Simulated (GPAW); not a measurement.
# Angle-resolved view of monolayer T-CdCl2, part 2 of 2

Wanted: the bands by layer, the work function or ionisation potential, and valence spectra of monolayer T-CdCl2. Spin–orbit coupling is left out of the bands unless a step names it.

GPAW 26.7.0; DFT, PBEsol, PAW datasets of GPAW, plane waves, scalar-relativistic.

So far, gap on the k-mesh (eV): step 2 (relaxing the atoms) 3.97.

### Step 3. Layer-resolved bands, DOS and potential

The main run: bands along the zone's path, the DOS and the planar potential.

The input, run.py:

```python
import json
import numpy as np
from ase import Atoms
from ase.parallel import paropen
from gpaw import GPAW, PW, FermiDirac, Mixer, MixerDif, setup_paths

setup_paths.insert(0, '.')
atoms = Atoms(['Cl', 'Cd', 'Cl'],
              cell=[[3.85, 0.0, 0.0], [-1.925, 3.334198, 0.0], [0.0, 0.0, 17.91]],
              scaled_positions=[[0.333333, 0.666667, 0.578634], [0.666667, 0.333333, 0.5], [-0.0, -0.0, 0.421367]],
              pbc=(True, True, True))
params = dict(mode=PW(420),
              xc='PBEsol',
              kpts={'size': (12, 12, 1), 'gamma': True},
              occupations=FermiDirac(0.02),
              nbands=-8,
              maxiter=200,
              txt='gs.txt',
              mixer=Mixer(0.05, 8, 80))
atoms.calc = calc = GPAW(**params)
atoms.get_potential_energy()
ef = calc.get_fermi_level()
nk, ns = len(calc.get_ibz_k_points()), calc.get_number_of_spins()
out = dict(free=atoms.get_potential_energy(force_consistent=True), ef=ef, nel=calc.get_number_of_electrons(), cell=atoms.cell[:], frac=atoms.get_scaled_positions(wrap=False),
           eig=[[calc.get_eigenvalues(k, s) for k in range(nk)] for s in range(ns)], forces=atoms.get_forces(apply_constraint=False))
out['v'] = calc.get_electrostatic_potential().mean(axis=(0, 1))
out['site_potential'] = calc.get_atomic_electrostatic_potentials()
dos = calc.dos(shift_fermi_level=False)
e = ef + np.arange(-30, 12, 0.05)
out['e'], out['dos'] = e - ef, dos.raw_dos(e, width=0.12)
kpts = [[0.333333, 0.333333, 0.0], [0.316667, 0.316667, 0.0], [0.3, 0.3, 0.0], [0.283333, 0.283333, 0.0], ..., [0.35, 0.3, 0.0]]  # list cut here
bands = calc.fixed_density(kpts=kpts, symmetry='off', txt='bands.txt', convergence={'bands': -2})
out['band_e'] = [[bands.get_eigenvalues(k, s) for k in range(len(kpts))] for s in range(ns)]
bands.write('bands.gpw', mode='all')
with paropen('out.json', 'w') as f:
    json.dump(out, f, default=lambda a: a.tolist())
```

Started as:

```bash
$ gpaw-setup -f PBEsol Cl > setup.log
$ gpaw-setup -f PBEsol Cd > setup.log
$ OMP_NUM_THREADS=1 mpirun -n 4 gpaw python run.py > run.log
```

Numbers of over 12 decimals in the logs are rounded to 6 here.

The program printed:

```text
__  _  _
 | _ |_)|_||  |
 |__||  | ||/\| - 26.7.0

units:  Angstrom and eV
cores:  4
OpenMP: True

Versions:

Paths:

Git-hashes:

OMP_NUM_THREADS: 1

Environment variables:
  GPAW_CPUPY:          False
  GPAW_DEBUG:          False
  GPAW_MPI_BACKEND:    cgpaw
  GPAW_MPI_OPTIONS:    None
  GPAW_NO_C_EXTENSION: False
  GPAW_NO_GPU_MPI:     False
  GPAW_TRACE:          False
  GPAW_USE_GPUS:       False

Input parameters:
  mode=PW(ecut=420.0),
  kpts=MonkhorstPack(size=(12, 12, 1), gamma=True),
  maxiter=200,
  mixer=Pulay(name='pulay', nmaxold=8, beta=0.05, weight=80, sigma=0.015, g_ss=None),
  nbands=-8,
  occupations=Occupations(name='fermi-dirac', width=0.02, fixmagmom=False),
  xc=XC(name='PBEsol')

Diagonalizing LCAO Hamiltonian
Converting LCAO to pw mode

         Cl

             Cd

       Cl

Atoms  # Å, Bohr magnetons
|   | symbol |         x |        y |         z |    initial magnetic moments |
|---|--------|-----------|----------|-----------|-----------------------------|
| 0 |     Cl | -0.000002 | 2.222800 | 10.363335 | ( 0.0000,  0.0000,  0.0000) |
| 1 |     Cd |  1.925002 | 1.111398 |  8.955000 | ( 0.0000,  0.0000,  0.0000) |
| 2 |     Cl |  0.000000 | 0.000000 |  7.546683 | ( 0.0000,  0.0000,  0.0000) |

Unit cell  # Å
| periodic |         x |        y |         z |   lengths |     angles |
|----------|-----------|----------|-----------|-----------|------------|
|      yes |  3.850000 | 0.000000 |  0.000000 |  3.850000 |  90.000000 |
|      yes | -1.925000 | 3.334198 |  0.000000 |  3.850000 |  90.000000 |
|      yes |  0.000000 | 0.000000 | 17.910000 | 17.910000 | 119.999999 |

Number of symmetries: 1
Symmetry operations  # r_c * U_cc + t_c -> r_c
|   | kind |            matrix            |
|---|------|------------------------------|
| 0 |  E   |  1, 0, 0,  0, 1, 0,  0, 0, 1 |

BZ-sampling:
  Number of BZ points: 144
  Number of IBZ points: 74

  Monkhorst-Pack size: [12, 12, 1]
  Monkhorst-Pack shift: [0.041667, 0.041667, 0.0]

K-points  # in reciprocal-cell coordinates
|     |                                coordinates |     weight |
|-----|--------------------------------------------|------------|
|   0 | ( -0.00000000,  -0.00000000,   0.00000000) | 0.00694444 |
|   1 | ( -0.00000000,   0.08333333,   0.00000000) | 0.01388889 |
|   2 | ( -0.00000000,   0.16666667,   0.00000000) | 0.01388889 |
|   3 | ( -0.00000000,   0.25000000,   0.00000000) | 0.01388889 |
|   4 | ( -0.00000000,   0.33333333,   0.00000000) | 0.01388889 |
|   5 | ( -0.00000000,   0.41666667,   0.00000000) | 0.01388889 |
|   6 | ( -0.00000000,   0.50000000,   0.00000000) | 0.00694444 |
|   7 | (  0.08333333,  -0.41666667,   0.00000000) | 0.01388889 |
|   8 | (  0.08333333,  -0.33333333,   0.00000000) | 0.01388889 |
|   9 | (  0.08333333,  -0.25000000,   0.00000000) | 0.01388889 |
| ... |                                            |            |
|  73 | (  0.50000000,   0.50000000,   0.00000000) | 0.00694444 |

Plane wave coefficients: 4535
Cutoff: 420.0 eV

Spin-components: 1 (collinear spins)
Bands:           21
Projectors:      16
Spin-degeneracy: 2
Datatype:        complex128

  Storage: CPU
  Wave functions: 112_161_504 bytes (28_040_376 per core)
  Projectors: 122_843_552 bytes (30_710_888 per core)

Parallelization:
  kpt:    4
  domain: 1
  band:   1

Density:
  Valence electrons: 26.0
  Components: 1
  Grid points: [20 20 90]
  Charge: 0.0  # |e|

Potential:
  Grid points: [20 20 90]

species:
  Cl:
    name:    Chlorine
    Z:       17.0
    valence: 7
    core:    10
    charge:  0.0  # [|e|]
    compensation charges:
      type: gauss
      rc: 0.25  # [Å]
      lmax: 2
    cutoffs:
      filter: 1.40  # [Å]
      core: 1.49  # [Å]
    projectors
    | kind |    occ | energy [eV] | rcut [Å] |
    |------|--------|-------------|----------|
    |   3s |  2.000 |     -20.615 |    0.794 |
    |   3p |  5.000 |      -8.561 |    0.794 |
    |    s |        |       6.597 |    0.794 |
    |    p |        |      18.651 |    0.794 |
    |    d |        |       0.000 |    0.794 |

    Using partial waves for Cl as LCAO basis

  Cd:
    name:    Cadmium
    Z:       48.0
    valence: 12
    core:    36
    charge:  0.0  # [|e|]
    compensation charges:
      type: gauss
      rc: 0.38  # [Å]
      lmax: 2
    cutoffs:
      filter: 2.12  # [Å]
      core: 2.62  # [Å]
    projectors
    | kind |    occ | energy [eV] | rcut [Å] |
    |------|--------|-------------|----------|
    |   5s |  2.000 |      -5.696 |    1.191 |
    |   5p |  0.000 |      -1.145 |    1.228 |
    |   4d | 10.000 |     -11.735 |    1.164 |
    |    s |        |      21.516 |    1.191 |
    |    p |        |      26.066 |    1.228 |
    |    d |        |      15.476 |    1.164 |

    Using partial waves for Cd as LCAO basis

Reference energy: -177174.518728  # eV

eigensolver:
  PPCG
  Converge bands: occupied
  niter=2

density mixing:
  Pulay-Mixer
  Linear mixing parameters: 0.05
  Old densities: 8
  Fourier metric: weight=80, sigma=0.015

occupation numbers:
  Fermi-Dirac:
    width: 0.0200  # eV

poisson solver:
  ecut: 3360.0  # eV

xc functional:
  name: PBEsol with 2 nearest neighbor stencil

Initialization done in: 3.138 s

convergence criteria:
- Maximum [total energy] change in last 3 cyles: 0.0005 eV / valence electron
- Maximum integral of absolute [dens]ity change: 0.0001 electrons / valence electron
- Maximum integral of absolute [eigenst]ate change: 4e-08 eV^2 / valence electron
maximum number of iterations: 200

SCF iterations
|iter     |     time |      energy | eigst |  dens |
|---------|----------|-------------|-------|-------|
|iter:   1|       0s |   -9.028112 | -0.62 |       |
|iter:   2|       3s |   -8.909531 | -1.93 | -1.22 |
|iter:   3|       5s |   -8.499551 | -1.50 | -1.26 |
|iter:   4|       8s |   -8.484299 | -2.39 | -1.55 |
|iter:   5|      10s |   -8.462870 | -2.51 | -1.64 |
|iter:   6|      13s |   -8.463176 | -4.22 | -2.16 |
|iter:   7|      15s |   -8.460095c| -3.44 | -2.15 |
|iter:   8|      17s |   -8.460190c| -4.12 | -2.39 |
|iter:   9|      20s |   -8.459957c| -4.01 | -2.76 |
|iter:  10|      23s |   -8.459853c| -5.09 | -3.06 |
|iter:  11|      25s |   -8.459815c| -5.86 | -3.17 |
|iter:  12|      28s |   -8.459810c| -6.28 | -3.75 |
|iter:  13|      30s |   -8.459810c| -7.86c| -4.19c|

Converged in 13 steps
SCF loop duration: 31.892 s (2.453 s/step)
Energy contributions relative to reference atoms: (reference = -177174.518728)

Energy contributions:
  Kinetic:          22.086741
  Coulomb:         -20.138380
  Zero:              0.090015
  External:          0.000000
  Xc:              -10.498187
  Entropy:          -0.000000
  Spinorbit:         0.000000
  ----------------------------
  Free energy:      -8.459810
  Extrapolated:     -8.459810

dipole moment: (-6.155269, -13.106420, -0.000024)  # |e|*Ang

Fermi level: -2.676
Eigenvalues  # (at kpt = [-0.000, -0.000, 0.000])
| band index |      eig [eV] | occ [0-2] |
|------------|---------------|-----------|
|          0 |       -18.569 |     2.000 |
|        ... |               |           |
|          5 |       -10.877 |     2.000 |
|          6 |       -10.877 |     2.000 |
|          7 |        -7.577 |     2.000 |
|          8 |        -5.613 |     2.000 |
|          9 |        -5.601 |     2.000 |
|         10 |        -5.601 |     2.000 |
|         11 |        -4.973 |     2.000 |
|         12 |        -4.973 |     2.000 |
|         13 |        -1.007 |     0.000 |
|         14 |         1.096 |     0.000 |
|         15 |         2.638 |     0.000 |
|         16 |         2.793 |     0.000 |
|         17 |         3.668 |     0.000 |
|         18 |         4.133 |     0.000 |
|         19 |         4.133 |     0.000 |
|         20 |         4.745 |     0.000 |

Gap: 3.966 eV
Transition (v -> c):
  (s=0, k=0, n=12, [-0.00, -0.00, 0.00]) -> (s=0, k=0, n=13, [-0.00, -0.00, 0.00])
No difference between direct/indirect transitions

Forces  # eV/Ang
|        x |        y |        z |
|----------|----------|----------|
|  0.00016 | -0.00011 |  0.02134 |  # Cl   0
| -0.00001 |  0.00002 |  0.00005 |  # Cd   1
| -0.00007 | -0.00007 | -0.02133 |  # Cl   2

Force computation time: 0.208  # s
```

Wall time 61 s (4 MPI ranks of Intel Xeon Platinum 8259CL at 2.50GHz (Skylake/Cascade Lake), shared host).

This step gave:

- Fermi energy: -2.676 eV
- gap on the k-mesh: 3.966 eV
- upper vacuum level less the lowest empty level (Kohn–Sham affinity): 3.977 eV

A(k,E), total over k along the path and E. Zero: valence-band maximum.

Ten even steps from '_' (0.01 eV⁻¹) to '@' (4.49 eV⁻¹), each cell a mean:
```
::::----------..____________________::::....______::----::::
______________::--..__________..--::......::----::..________
__________________::--::..::--::____________________________
______________________..::..________________________________
____________________________________________________________
____________________________________________________________
____________________________________________________________
____________________________________________________________
____________________________________________________________
____________________________________________________________
________________....::--==--::::..........::::::......______
************##########**********++++++++++++++++************
__......::--====++##@@@@@@@@@@%%%%**--......__________....__
__..::----::::++**--..______..::====++******++++====--::..__
++==----==**++::__________________::--....::::::----====++++
****++==--..__________________________::--::______..::==****
__________..::::--------------------::....::--------::..____
------------::..____________________..::--------------------
____________________________________________________________
____________________________________________________________
____________________________________________________________
____________________________________________________________
```
Columns: k along the path (Å⁻¹) from 0 to 2.57; rows upwards: E (eV) from -5.40 to 5.42.

A(k,E), top over k along the path and E. Zero: valence-band maximum.

Ten even steps from '0' (0.00 eV⁻¹) to '9' (1.53 eV⁻¹), each cell a mean:
```
111222210000000000111000012211
000000012100000021101122110000
000000000121112100000000000000
000000000000100000000000000000
000000000000000000000000000000
000000000000000000000000000000
000000000000000000000000000000
000000000000000000000000000000
000000000000000000000000000000
000000000000000000000000000000
000000001123442222222222111000
666666777877667755555555666666
011123445799999886311000000000
012332256310001244566554433210
543335520000000002311122334445
555431000000000000023100012455
000000122222222222111233332100
222222100000000000122222222222
000000000000000000000000000000
000000000000000000000000000000
000000000000000000000000000000
000000000000000000000000000000
```
Columns: k along the path (Å⁻¹) from 0 to 2.57; rows upwards: E (eV) from -5.40 to 5.42.

A(k,E), middle over k along the path and E. Zero: valence-band maximum.

Ten even steps from '0' (0.00 eV⁻¹) to '9' (0.63 eV⁻¹), each cell a mean:
```
788999840000000002565321269987
000000147400000277435788841000
000000000475357510000000000000
000000000002431000000000000000
000000000000000000000000000000
000000000000000000000000000000
000000000000000000000000000000
000000000000000000000000000000
000000000000000000000000000000
000000000000000000000000000000
000100000011211100011111111000
666555555443334444555555555666
011112334688788765311110000000
002222356310001244466666544210
444567620000000002421222345544
997541000011111100134211113689
111111456766666766421344443111
666665321000000001356666666666
111000000000000000000011111111
000000000000000000000000000000
000000000000000000000000000000
000000000000000000000000000000
```
Columns: k along the path (Å⁻¹) from 0 to 2.57; rows upwards: E (eV) from -5.40 to 5.42.

Peaks of A(k,E) at the labelled points: for each region the eleven nearest the zero at most, each over 6 % of that point's highest, and the highest may be left out; weight and spread sum the levels within three half widths or 0.3 eV, so near peaks share levels. Peaks of the spectral function, the first 40 of 45 rows:

```csv
point,weight on,E (eV),A (1/eV),weight near the peak,rms spread of levels (eV)
K,total,-3.34,3.222,1,0
K,total,-2.1,6.612,2,0
K,total,-1.76,3.745,1,0
K,total,-0.26,6.394,2,0
K,total,5.44,3.187,1,0
K,top,-3.34,0.834,0.258,0
K,top,-2.1,1.991,0.597,0
K,top,-1.76,1.349,0.371,0
K,top,-0.26,2.086,0.653,0
K,top,5.44,0.718,0.225,0
K,middle,-3.34,0.853,0.266,0
K,middle,-2.1,1.422,0.442,0
K,middle,-1.78,0.322,0.061,0
K,middle,-0.26,0.912,0.285,0
K,middle,5.44,1.282,0.403,0
Γ,total,-2.6,3.218,1,0
Γ,total,-0.62,9.604,3,0.006
Γ,total,0,6.605,2,0
Γ,total,3.96,3.179,1,0
Γ,top,-2.6,0.855,0.265,0
Γ,top,-0.62,3.283,1.022,0.006
Γ,top,0,2.519,0.766,0
Γ,top,3.96,0.7,0.219,0
Γ,middle,-2.6,0.962,0.301,0
Γ,middle,-0.64,1.069,0.335,0.006
Γ,middle,0,0.447,0.132,0
Γ,middle,3.96,0.955,0.302,0
M,total,-3.28,3.261,1,0
M,total,-2.68,3.31,1,0
M,total,-1.52,3.639,2,0.132
M,total,-1.26,3.661,2,0.132
M,total,-0.1,5.019,2,0.053
M,total,4.84,3.193,1,0
M,top,-3.28,0.871,0.266,0
M,top,-2.68,1.036,0.314,0
M,top,-1.52,1.192,0.642,0.131
M,top,-1.26,1.151,0.642,0.131
M,top,-0.06,1.752,0.684,0.052
M,top,4.84,0.714,0.223,0
M,middle,-3.28,0.857,0.266,0
```

From the valence-band maximum. Planar mean, electrostatic potential against z:

| z (Å) | planar mean, electrostatic potential (eV) |
| --- | --- |
| 0.0 | 7.94 |
| 0.5 | 7.94 |
| 1.0 | 7.94 |
| 1.5 | 7.94 |
| 2.0 | 7.94 |
| 2.5 | 7.94 |
| 3.0 | 7.94 |
| 3.5 | 7.94 |
| 4.0 | 7.94 |
| 4.5 | 7.94 |
| 5.0 | 7.94 |
| 5.5 | 7.91 |
| 6.0 | 7.75 |
| 6.5 | 6.87 |
| 7.0 | 2.30 |
| 7.5 | -8.97 |
| 8.0 | -2.52 |
| 8.5 | -3.83 |
| 9.0 | -9.33 |
| 9.5 | -2.57 |
| 10.0 | -3.96 |
| 10.5 | -7.57 |
| 11.0 | 3.70 |
| 11.5 | 7.15 |
| 12.0 | 7.80 |
| 12.5 | 7.92 |
| 13.0 | 7.94 |
| 13.5 | 7.94 |
| 14.0 | 7.94 |
| 14.5 | 7.94 |
| 15.0 | 7.94 |
| 15.5 | 7.94 |
| 16.0 | 7.94 |
| 16.5 | 7.94 |
| 17.0 | 7.94 |
| 17.5 | 7.94 |

The DOS has structure finer than the step of the table below, so its rows give means over 0.5 eV, whole bins alone (the curve runs from -14.8 to 7.95 eV). Peaks (eV: height): -13.05: 11.8, -5.95: 19.5, -3.25: 4.53, -1.25: 4.91, -0.15: 10.7, 5.05: 3.26, 7.75: 4.30.

Table of DOS by E, zero at the valence-band maximum; means over each step:

E (eV), DOS (states/eV/cell) and a bar:
```
    -14.5        0.0 
    -14.0        0.0 
    -13.5        1.6 ###
    -13.0        6.4 ############
    -12.5        0.0 
    -12.0        0.0 
    -11.5        0.0 
    -11.0        0.0 
    -10.5        0.0 
    -10.0        0.0 
     -9.5        0.0 
     -9.0        0.0 
     -8.5        0.0 
     -8.0        0.0 
     -7.5        0.0 
     -7.0        0.0 
     -6.5        3.0 ######
     -6.0       15.6 ##############################
     -5.5        1.4 ###
     -5.0        0.0 
     -4.5        0.0 
     -4.0        0.0 
     -3.5        1.2 ##
     -3.0        2.4 #####
     -2.5        2.0 ####
     -2.0        2.3 ####
     -1.5        3.8 #######
     -1.0        3.2 ######
     -0.5        4.0 ########
      0.0        5.1 ##########
      0.5        0.0 
      1.0        0.0 
      1.5        0.0 
      2.0        0.0 
      2.5        0.0 
      3.0        0.0 
      3.5        0.0 
      4.0        0.2 
      4.5        0.4 #
      5.0        2.6 #####
      5.5        0.8 ##
      6.0        0.1 
      6.5        0.3 
      7.0        1.7 ###
      7.5        1.6 ###
```

Electrostatic potential energy averaged over the atom's compensation charge by atom:

```
atom  electrostatic potential energy averaged over the atom's compensation charge (eV)
 Cl1                                                                              -193
 Cd2                                                                               -97
 Cl3                                                                              -193
```

States with weight above 0.08 nearest the zero at K of the zone, within the window kept, -3.3 to 5.4 eV (levels that the program groups as degenerate share a row):

| E (eV) | weight, total | weight, top | weight, middle |
| --- | --- | --- | --- |
| -3.33 | 1.00 | 0.26 | 0.27 |
| -2.10 | 2.00 | 0.60 | 0.44 |
| -1.76 | 1.00 | 0.37 | 0.06 |
| -0.26 | 2.00 | 0.65 | 0.28 |
| 5.44 | 1.00 | 0.23 | 0.40 |

States with weight above 0.08 nearest the zero at Γ of the zone, within the window kept, -3.3 to 5.4 eV (levels that the program groups as degenerate share a row):

```
E (eV)  weight, total  weight, top  weight, middle
 -2.60           1.00         0.27            0.30
 -0.64           1.00         0.29            0.19
 -0.63           2.00         0.73            0.15
  0.00           2.00         0.77            0.13
  3.97           1.00         0.22            0.30
```

States with weight above 0.08 nearest the zero at M of the zone, within the window kept, -3.3 to 5.4 eV (levels that the program groups as degenerate share a row):

| E (eV) | weight, total | weight, top | weight, middle |
| --- | --- | --- | --- |
| -3.29 | 1.00 | 0.27 | 0.27 |
| -2.68 | 1.00 | 0.31 | 0.18 |
| -1.52 | 1.00 | 0.33 | 0.13 |
| -1.26 | 1.00 | 0.31 | 0.19 |
| -0.15 | 1.00 | 0.29 | 0.19 |
| -0.04 | 1.00 | 0.40 | 0.05 |
| 4.84 | 1.00 | 0.22 | 0.39 |

The largest force component on a free atom is 0.021 eV/Å, so the atoms are at rest for these settings too.

### Step 4. What came out

```
ionisation potential          : 7.94 eV
electron affinity (Kohn–Sham) : 3.98 eV
```

In words: The valence top of monolayer T-CdCl2 lies 7.94 eV below the vacuum and the lowest empty level 3.98 eV. The gap on the path is direct at Γ. The in-plane lattice is the parent's, not this functional's own, and band edges are sensitive to such strain. Spin–orbit coupling is left out, which matters for the heavy atoms here. The affinity uses the Kohn–Sham gap, which is too small, so the true affinity is lower and the true ionisation potential usually higher.

[Logs are printed without paths, hosts, clocks, repeated set-up lines and the standing remarks that a program may print on its own settings, such as how far it seeks lower states.]

[Hosts, paths, dates, database ids (printed as entryN), source tags and the programs' standing remarks are cut or masked in the printed files.]

[Maps of the electrostatic potential energy from the unnamed code leave out the sawtooth potential of an applied field or a dipole correction, so their vacuum need not be flat; work functions include it.]
